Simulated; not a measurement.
# ZnSe (Stilleite, F-43m): free strain along [010] against strain, fitted and tested on a withheld row

System: ZnSe (Stilleite, F-43m), 1 Zn and 1 Se in the cell. From the study “ZnSe (Stilleite, F-43m) under uniaxial strain along [001]”.

Method: DFT LDA, scalar-relativistic, plane waves, PAW; PAW set soft_1. Settings shared by all rows: cutoff 420 eV. The PAW files were made for PBE; the program adapts parts of them to the functional of the run, but their partial waves stay those of PBE, an approximation that was not tested in this session. Only the zone centre was solved, so an instability at another wavevector cannot show here.

Stress is positive in compression; energies are extrapolated to zero smearing, and E0 is that at rest; the edges not held and the atoms are relaxed in each cell.

The table, with one value held back:

| strain (%) | free strain along [010] (%) |
| --- | --- |
| -4 | ? |
| -3 | 1.159 |
| -2 | 0.765 |
| -1 | 0.377 |
| 0 | 0.000 |
| 1 | -0.376 |
| 2 | -0.741 |
| 3 | -1.098 |
| 4 | -1.447 |

Fit the rows given and predict the free strain along [010] at strain = -4 %.

**Law.** A free edge answers a strain in proportion at first, so a cubic holds the ratio and its change. In symbols, y = c0 + c1 x + c2 x² + c3 x³, both in %, with free strain along [010] in %.

**Fit.** Least squares on 8 rows gives c0 = -0.0021277, c1 = -0.37675, c2 = 0.0036061 and c3 = 6.8182e-5.

| strain (%) | computed | fit | computed − fit |
| --- | --- | --- | --- |
| -3 | 1.159 | 1.1587 | 0.0003 |
| -2 | 0.765 | 0.7653 | -0.0003 |
| -1 | 0.377 | 0.3782 | -0.0012 |
| 0 | 0.000 | -0.0021 | 0.0021 |
| 1 | -0.376 | -0.3752 | -0.0008 |
| 2 | -0.741 | -0.7407 | -0.0003 |
| 3 | -1.098 | -1.0981 | 0.0001 |
| 4 | -1.447 | -1.4471 | 0.0001 |

At zero strain the ratio is −c1 = 0.377, the Poisson ratio for this pair of directions.

**Prediction.** At strain = -4 % the law predicts 1.5582 %. The computed value is 1.559 %, 0.0008 above the prediction (0.1 % of it). The row lies beyond the fitted rows, so this is an extrapolation. The miss is about equal to the rms residual of the fit, 0.0009.

Measured cost of this study's runs, whether or not they are used above (LDA, ZnSe, 2 atoms, cutoff 420 eV), all on 4 threads of Arm Neoverse V1, shared host:

| run | k-mesh | runs | wall time |
| --- | --- | --- | --- |
| cell relaxation | 8×8×8 | 1 | 4.5 s |
| cell relaxation | 12×12×12 | 9 | 4.5 to 16 s each |
| DFPT phonons | 12×12×12 | 9 | 64 s to 3.8 min each |

[Hosts, paths, dates, database ids (printed as entryN), source tags and the programs' standing remarks are cut or masked in the printed files.]
